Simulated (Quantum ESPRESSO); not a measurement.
# Magnetic state of CrTe from several starts, part 2 of 3

A self-consistent run ends on one state, which hangs on the start. Several orders of CrTe are started in Quantum ESPRESSO and their energies compared.

Quantum ESPRESSO 7.5; PBE with U = 3.5 eV on Cr d (ortho-atomic projectors); plane waves with GBRV 1.5 PBE potentials, no spin-orbit coupling.

So far: Starting point; Run 1, typed as ferro ++.

### Step 3. Run 2, typed as antiferro +−

Input file pw.in:

```
&CONTROL
  calculation = 'scf'
  prefix = 'pwscf'
  outdir = './tmp'
  pseudo_dir = './pseudo'
  disk_io = 'nowf'
/
&SYSTEM
  ibrav = 0
  nat = 4
  ntyp = 3
  ecutwfc = 24
  ecutrho = 288
  nbnd = 28
  occupations = 'smearing'
  smearing = 'fd'
  degauss = 0.00734986
  nspin = 2
  starting_magnetization(1) = 0.2143
  starting_magnetization(2) = -0.2143
  starting_magnetization(3) = 0
/
&ELECTRONS
  conv_thr = 8d-09
  electron_maxstep = 150
  mixing_beta = 0.3
/
ATOMIC_SPECIES
Cr1    51.9961 cr_pbe_v1.5.uspp.F.UPF
Cr2    51.9961 cr_pbe_v1.5.uspp.F.UPF
Te    127.6000 te_pbe_v1.uspp.F.UPF
CELL_PARAMETERS bohr
   7.5229997021    0.0000000000    0.0000000000
  -3.7614998511    6.5151088548    0.0000000000
   0.0000000000    0.0000000000   11.7370889601
ATOMIC_POSITIONS crystal
Cr1     0.0000000000    0.0000000000    0.0000000000
Cr2     0.0000000000    0.0000000000    0.5000000000
Te      0.3333333333    0.6666666667    0.2500000000
Te      0.6666666667    0.3333333333    0.7500000000
K_POINTS automatic
6 6 6 0 0 0
HUBBARD {ortho-atomic}
U Cr1-3d 3.5000
U Cr2-3d 3.5000
```

Run with:

```
$ OMP_NUM_THREADS=1 mpirun -n 2 pw.x -nk 2 -in pw.in > pw.out
```

Output:

```text
[banner, memory and clock lines left out]
Program PWSCF v.7.5 starts

     Message from routine setup:
     using ibrav=0 with symmetry is DISCOURAGED, use correct ibrav instead

     bravais-lattice index     =            0
     lattice parameter (alat)  =       7.5230  a.u.
     unit-cell volume          =     575.2718 (a.u.)^3
     number of atoms/cell      =            4
     number of atomic types    =            3
     number of electrons       =        40.00
     number of Kohn-Sham states=           28
     kinetic-energy cutoff     =      24.0000  Ry
     charge density cutoff     =     288.0000  Ry
     scf convergence threshold =      8.0E-09
     mixing beta               =       0.3000
     number of iterations used =            8  plain     mixing
     Exchange-correlation= SLA  PW   PBE  PBE
                           (   1   4   3   4   0   0   0)
     Hubbard projectors: ortho-atomic
     Hubbard parameters of DFT+U (Dudarev formulation) in eV:
     U(Cr1-3d) =  3.5000
     U(Cr2-3d) =  3.5000

     Internal variables: lda_plus_u =T, lda_plus_u_kind = 0

     Internal variables: orbital_resolved =F, hub_pot_fix =F, apply_U = F

     celldm(1)=   7.523000  celldm(2)=   0.000000  celldm(3)=   0.000000
     celldm(4)=   0.000000  celldm(5)=   0.000000  celldm(6)=   0.000000

     crystal axes: (cart. coord. in units of alat)
               a(1) = (   1.000000   0.000000   0.000000 )
               a(2) = (  -0.500000   0.866025   0.000000 )
               a(3) = (   0.000000   0.000000   1.560161 )

     reciprocal axes: (cart. coord. in units 2 pi/alat)
               b(1) = (  1.000000  0.577350 -0.000000 )
               b(2) = (  0.000000  1.154701  0.000000 )
               b(3) = (  0.000000 -0.000000  0.640960 )

     PseudoPot. # 1 for Cr read from file:
     cr_pbe_v1.5.uspp.F.UPF
     Pseudo is Ultrasoft + core correction, Zval = 14.0

     PseudoPot. # 2 for Cr read from file:
     cr_pbe_v1.5.uspp.F.UPF
     Pseudo is Ultrasoft + core correction, Zval = 14.0

     PseudoPot. # 3 for Te read from file:
     te_pbe_v1.uspp.F.UPF
     Pseudo is Ultrasoft + core correction, Zval =  6.0

     atomic species   valence    mass     pseudopotential
     Cr1              14.00    51.99610     Cr( 1.00)
     Cr2              14.00    51.99610     Cr( 1.00)
     Te                6.00   127.60000     Te( 1.00)

     Starting magnetic structure
     atomic species   magnetization
     Cr1             0.214
     Cr2            -0.214
     Te              0.000

     12 Sym. Ops., with inversion, found

   Cartesian axes

     site n.     atom                  positions (alat units)
         1        Cr1    tau(   1) = (   0.0000000   0.0000000   0.0000000  )
         2        Cr2    tau(   2) = (   0.0000000   0.0000000   0.7800804  )
         3        Te     tau(   3) = (  -0.0000000   0.5773503   0.3900402  )
         4        Te     tau(   4) = (   0.5000000   0.2886751   1.1701206  )

     number of k points=    34  Fermi-Dirac smearing, width (Ry)=  0.0073
                       cart. coord. in units 2pi/alat
        k(    1) = (   0.0000000   0.0000000   0.0000000), wk =   0.0046296
        k(    2) = (   0.0000000   0.0000000   0.1068266), wk =   0.0092593
        k(    3) = (   0.0000000   0.0000000   0.2136532), wk =   0.0092593
        k(    4) = (   0.0000000   0.0000000  -0.3204798), wk =   0.0046296
        k(    5) = (   0.0000000   0.1924501   0.0000000), wk =   0.0277778
        [... 29 further k-points ...]

     Dense  grid:    47529 G-vectors     FFT dimensions: (  45,  45,  64)

     Smooth grid:     9103 G-vectors     FFT dimensions: (  24,  24,  40)

     Check: negative core charge=   -0.000001
     Generating pointlists ...
     new r_m :   0.2874 (alat units)  2.1622 (a.u.) for type    1
     new r_m :   0.2874 (alat units)  2.1622 (a.u.) for type    2
     new r_m :   0.2874 (alat units)  2.1622 (a.u.) for type    3

     Initial potential from superposition of free atoms

     starting charge      37.9995, renormalised to      40.0000

     negative rho (up, down):  1.494E-03 1.494E-03

     STARTING HUBBARD OCCUPATIONS:

     =================== HUBBARD OCCUPATIONS ===================
     ------------------------ ATOM    1 ------------------------
     Tr[ns(  1)] (up, down, total) =   3.40000  0.00000  3.40000
     Atomic magnetic moment for atom   1 =   3.40000
     [... lines left out ...]
     ------------------------ ATOM    2 ------------------------
     Tr[ns(  2)] (up, down, total) =   0.00000  3.40000  3.40000
     Atomic magnetic moment for atom   2 =  -3.40000
     [... lines left out ...]
     Number of occupied Hubbard levels =    6.8000

     Atomic wfc used for Hubbard projectors are orthogonalized

     Starting wfcs are   28 randomized atomic wfcs

     Self-consistent Calculation

     iteration #  1     ecut=    24.00 Ry     beta= 0.30
     Davidson diagonalization with overlap
     ethr =  1.00E-02,  avg # of iterations =  4.5

     =================== HUBBARD OCCUPATIONS ===================
     ------------------------ ATOM    1 ------------------------
     Tr[ns(  1)] (up, down, total) =   3.57055  0.33801  3.90856
     Atomic magnetic moment for atom   1 =   3.23254
     [... lines left out ...]
     ------------------------ ATOM    2 ------------------------
     Tr[ns(  2)] (up, down, total) =   0.33817  3.57050  3.90866
     Atomic magnetic moment for atom   2 =  -3.23233
     [... lines left out ...]
     Number of occupied Hubbard levels =    7.8172

     negative rho (up, down):  1.663E-03 1.663E-03

     total energy              =    -402.82688553 Ry
     estimated scf accuracy    <       2.08139059 Ry

     total magnetization       =     0.00 Bohr mag/cell
     absolute magnetization    =     6.63 Bohr mag/cell

     iteration #  2     ecut=    24.00 Ry     beta= 0.30
     Davidson diagonalization with overlap
     ethr =  5.20E-03,  avg # of iterations =  2.1

     negative rho (up, down):  1.548E-03 1.548E-03

     total energy              =    -403.33157482 Ry
     estimated scf accuracy    <       0.34516336 Ry

     total magnetization       =     0.00 Bohr mag/cell
     absolute magnetization    =     8.17 Bohr mag/cell

     [... further iterations left out ...]

     iteration # 12     ecut=    24.00 Ry     beta= 0.30
     Davidson diagonalization with overlap
     ethr =  9.68E-10,  avg # of iterations =  3.1

     negative rho (up, down):  6.012E-03 6.012E-03

     total energy              =    -403.40496236 Ry
     estimated scf accuracy    <          9.6E-09 Ry

     total magnetization       =     0.00 Bohr mag/cell
     absolute magnetization    =     8.55 Bohr mag/cell

     iteration # 13     ecut=    24.00 Ry     beta= 0.30
     Davidson diagonalization with overlap
     ethr =  2.40E-11,  avg # of iterations =  4.2

     negative rho (up, down):  6.011E-03 6.011E-03

     Magnetic moment per site  (integrated on atomic sphere of radius R)
     atom   1 (R=0.287)  charge= 12.6205  magn=  3.8160
     atom   2 (R=0.287)  charge= 12.6205  magn= -3.8160
     atom   3 (R=0.287)  charge=  3.4428  magn= -0.0000
     atom   4 (R=0.287)  charge=  3.4428  magn= -0.0000

     End of self-consistent calculation

     =================== HUBBARD OCCUPATIONS ===================
     ------------------------ ATOM    1 ------------------------
     Tr[ns(  1)] (up, down, total) =   4.41126  0.27707  4.68832
     Atomic magnetic moment for atom   1 =   4.13419
     [... lines left out ...]
     ------------------------ ATOM    2 ------------------------
     Tr[ns(  2)] (up, down, total) =   0.27706  4.41125  4.68832
     Atomic magnetic moment for atom   2 =  -4.13419
     [... lines left out ...]
     Number of occupied Hubbard levels =    9.3766

     [... lines left out ...]
     the Fermi energy is    10.8484 ev

!    total energy              =    -403.40496271 Ry
     estimated scf accuracy    <          2.8E-09 Ry
     smearing contrib. (-TS)   =      -0.00762944 Ry
     internal energy E=F+TS    =    -403.39733327 Ry

     The total energy is F=E-TS. E is the sum of the following terms:
     one-electron contribution =    -220.17113784 Ry
     hartree contribution      =     125.99622830 Ry
     xc contribution           =     -74.55271839 Ry
     ewald contribution        =    -234.85746225 Ry
     Hubbard energy            =       0.18775692 Ry

     total magnetization       =     0.00 Bohr mag/cell
     absolute magnetization    =     8.55 Bohr mag/cell

     convergence has been achieved in  13 iterations
```

It took 26 s on 2 MPI ranks of Intel Xeon Platinum 8488C (Sapphire Rapids), shared host; peak memory 0.36 GiB.

Spin moment in the atom's sphere by atom:

| atom | spin moment in the atom's sphere (μB) |
| --- | --- |
| Cr1 | 3.82 |
| Cr2 | -3.82 |
| Te3 | 0.00 |
| Te4 | 0.00 |

Numbers from this step:

* smearing term TS: 0.1038 eV
* magnetization: 0 μB
* absolute magnetization: 8.548 μB
* final state: antiferromagnetic

Spin density in the ac plane at fractional y = 0.000, with atoms of Cr within 0.2 Å of it.

Values in e/Å³, 21 rows by 14 columns, each cell a mean:
```
 3.6  2.0  0.7  0.2  0.1  0.0  0.0  0.0  0.0  0.0  0.1  0.5  1.5  3.3
 1.7  0.9  0.3  0.1  0.1  0.0  0.0  0.0  0.0  0.0  0.1  0.2  0.7  1.5
 0.4  0.2  0.1  0.1  0.0  0.0  0.0  0.0  0.0  0.0  0.1  0.1  0.2  0.3
 0.1  0.1  0.1  0.0  0.0  0.0  0.0  0.0  0.0  0.0  0.0  0.0  0.1  0.1
 0.0  0.0  0.0  0.0  0.0  0.0  0.0  0.0  0.0  0.0  0.0  0.0  0.0  0.0
 0.0  0.0  0.0  0.0  0.0  0.0  0.0  0.0  0.0  0.0  0.0  0.0  0.0  0.0
-0.1 -0.1 -0.1  0.0  0.0  0.0  0.0  0.0  0.0  0.0  0.0 -0.1 -0.1 -0.1
-0.5 -0.3 -0.1 -0.1  0.0  0.0  0.0  0.0  0.0  0.0 -0.1 -0.1 -0.3 -0.5
-1.9 -1.0 -0.4 -0.1 -0.1  0.0  0.0  0.0  0.0  0.0 -0.1 -0.3 -0.8 -1.7
-3.8 -2.3 -0.7 -0.2 -0.1  0.0  0.0  0.0  0.0 -0.1 -0.1 -0.5 -1.7 -3.5
-4.0 -2.7 -0.8 -0.2 -0.1  0.0  0.0  0.0  0.0 -0.1 -0.1 -0.6 -1.9 -3.8
-2.7 -1.4 -0.5 -0.2 -0.1  0.0  0.0  0.0  0.0  0.0 -0.1 -0.4 -1.1 -2.4
-0.8 -0.5 -0.2 -0.1  0.0  0.0  0.0  0.0  0.0  0.0 -0.1 -0.2 -0.4 -0.7
-0.2 -0.1 -0.1  0.0  0.0  0.0  0.0  0.0  0.0  0.0  0.0 -0.1 -0.1 -0.2
-0.1 -0.1  0.0  0.0  0.0  0.0  0.0  0.0  0.0  0.0  0.0  0.0  0.0 -0.1
 0.0  0.0  0.0  0.0  0.0  0.0  0.0  0.0  0.0  0.0  0.0  0.0  0.0  0.0
 0.1  0.1  0.0  0.0  0.0  0.0  0.0  0.0  0.0  0.0  0.0  0.0  0.1  0.1
 0.3  0.2  0.1  0.1  0.0  0.0  0.0  0.0  0.0  0.0  0.0  0.1  0.2  0.2
 0.9  0.6  0.2  0.1  0.0  0.0  0.0  0.0  0.0  0.0  0.1  0.2  0.4  0.8
 3.1  1.7  0.6  0.2  0.1  0.0  0.0  0.0  0.0  0.0  0.1  0.4  1.2  2.8
 3.9  2.7  0.9  0.2  0.1  0.0  0.0  0.0  0.0  0.1  0.2  0.6  2.0  3.9
```
Columns run along a (4.0 Å), rows up along c (6.2 Å). Atoms in or near the plane, at fractional coordinates: Cr at (0.00, 0.00), Cr at (0.00, 0.50).

Valence density in the ac plane at fractional y = 0.000, with atoms of Cr within 0.2 Å of it. It is the smooth field of the valence electrons, not physical close to the nuclei.

Ten steps, logarithmic in the rise over the least value, from '0' (0 e/Å³) to '9' (13 e/Å³), each cell a mean:
```
99620000001489
86410000001368
43111111111123
11111111111111
00011122111000
00011122111000
11111111111111
53211111111134
87410000001368
99620000001589
99620000001599
98520000001479
65211011011246
22111111111112
00011122111000
00011122111000
00011112111000
32111111111123
65311000001246
98520000001479
89620000001599
```
Columns run along a (4.0 Å), rows up along c (6.2 Å). Atoms in or near the plane, at fractional coordinates: Cr at (0.00, 0.00), Cr at (0.00, 0.50).

### Step 4. Start 3: antiferro q=(0,0,1/2) +−+−

This order needs a doubled cell of 8 atoms. The wavevector q is in fractions of the reciprocal vectors of the crystal's primitive cell, as the cells of these inputs are built from it; moments change sign between cells as cos(2π q·R).

Edit pw.in of step 3 so:

```diff
@@ -9,3 +9,3 @@
   ibrav = 0
-  nat = 4
+  nat = 8
   ntyp = 3
@@ -13,3 +13,3 @@
   ecutrho = 288
-  nbnd = 28
+  nbnd = 52
   occupations = 'smearing'
@@ -23,3 +23,3 @@
 &ELECTRONS
-  conv_thr = 8d-09
+  conv_thr = 1.6d-08
   electron_maxstep = 150
@@ -34,3 +34,3 @@
   -3.7614998511    6.5151088548    0.0000000000
-   0.0000000000    0.0000000000   11.7370889601
+   0.0000000000    0.0000000000   23.4741779201
 ATOMIC_POSITIONS crystal
@@ -38,6 +38,10 @@
 Cr2     0.0000000000    0.0000000000    0.5000000000
-Te      0.3333333333    0.6666666667    0.2500000000
-Te      0.6666666667    0.3333333333    0.7500000000
+Cr1     0.0000000000    0.0000000000    0.2500000000
+Cr2     0.0000000000    0.0000000000    0.7500000000
+Te      0.3333333333    0.6666666667    0.1250000000
+Te      0.3333333333    0.6666666667    0.6250000000
+Te      0.6666666667    0.3333333333    0.3750000000
+Te      0.6666666667    0.3333333333    0.8750000000
 K_POINTS automatic
-6 6 6 0 0 0
+6 6 3 0 0 0
 HUBBARD {ortho-atomic}
```

Output:

```text
     [... lines left out ...]
Program PWSCF v.7.5 starts
     [... lines left out ...]
     number of atoms/cell      =            8
     [... lines left out ...]
     number of electrons       =        80.00
     number of Kohn-Sham states=           52
     kinetic-energy cutoff     =      24.0000  Ry
     charge density cutoff     =     288.0000  Ry
     scf convergence threshold =      1.6E-08
     [... lines left out ...]
     12 Sym. Ops. (no inversion) found ( 6 have fractional translation)
     [... lines left out ...]
     number of k points=    14  Fermi-Dirac smearing, width (Ry)=  0.0073
     [... lines left out ...]
     iteration # 15     ecut=    24.00 Ry     beta= 0.30
     [... lines left out ...]
     Magnetic moment per site  (integrated on atomic sphere of radius R)
     atom   1 (R=0.287)  charge= 12.6272  magn=  3.8457
     atom   2 (R=0.287)  charge= 12.6272  magn= -3.8457
     atom   3 (R=0.287)  charge= 12.6272  magn=  3.8457
     atom   4 (R=0.287)  charge= 12.6272  magn= -3.8457
     atom   5 (R=0.287)  charge=  3.4437  magn= -0.1909
     atom   6 (R=0.287)  charge=  3.4437  magn=  0.1909
     atom   7 (R=0.287)  charge=  3.4642  magn=  0.0000
     atom   8 (R=0.287)  charge=  3.4642  magn=  0.0000
     [... lines left out ...]
     Tr[ns(  1)] (up, down, total) =   4.43295  0.26142  4.69437
     [... lines left out ...]
     Tr[ns(  2)] (up, down, total) =   0.26141  4.43296  4.69437
     [... lines left out ...]
     Tr[ns(  3)] (up, down, total) =   4.43295  0.26142  4.69437
     [... lines left out ...]
     Tr[ns(  4)] (up, down, total) =   0.26141  4.43296  4.69437
     [... lines left out ...]
     the Fermi energy is    10.9998 ev
!    total energy              =    -806.84143461 Ry
     estimated scf accuracy    <          5.4E-10 Ry
     smearing contrib. (-TS)   =      -0.00825564 Ry
     [... lines left out ...]
     total magnetization       =    -0.00 Bohr mag/cell
     absolute magnetization    =    17.60 Bohr mag/cell
     convergence has been achieved in  15 iterations
```

Elapsed: 60 s, on 2 MPI ranks; peak memory 0.58 GiB; 2 min of CPU time.

Spin moment in the atom's sphere by atom:

| atom | spin moment in the atom's sphere (μB) |
| --- | --- |
| Cr1 | 3.85 |
| Cr2 | -3.85 |
| Cr3 | 3.85 |
| Cr4 | -3.85 |
| Te5 | -0.19 |
| Te6 | 0.19 |
| Te7 | 0.00 |
| Te8 | 0.00 |

Read from the output:

* smearing term TS: 0.1123 eV
* magnetization: 0 μB
* absolute magnetization: 17.60 μB
* final state: antiferromagnetic

(Continued in part 3 of 3.)

[Logs and program files are shortened in this print: banners, set-up blocks, solver, clock and traceback lines can be left out without a mark of their own.]

[Logs are printed without paths, hosts, clocks, repeated set-up lines and the standing remarks that a program may print on its own settings, such as how far it seeks lower states.]

[Hosts, paths, dates, database ids (printed as entryN), source tags and the programs' standing remarks are cut or masked in the printed files.]

[Where a cell is said to come from a database of computed structures, the database is the Materials Project.]
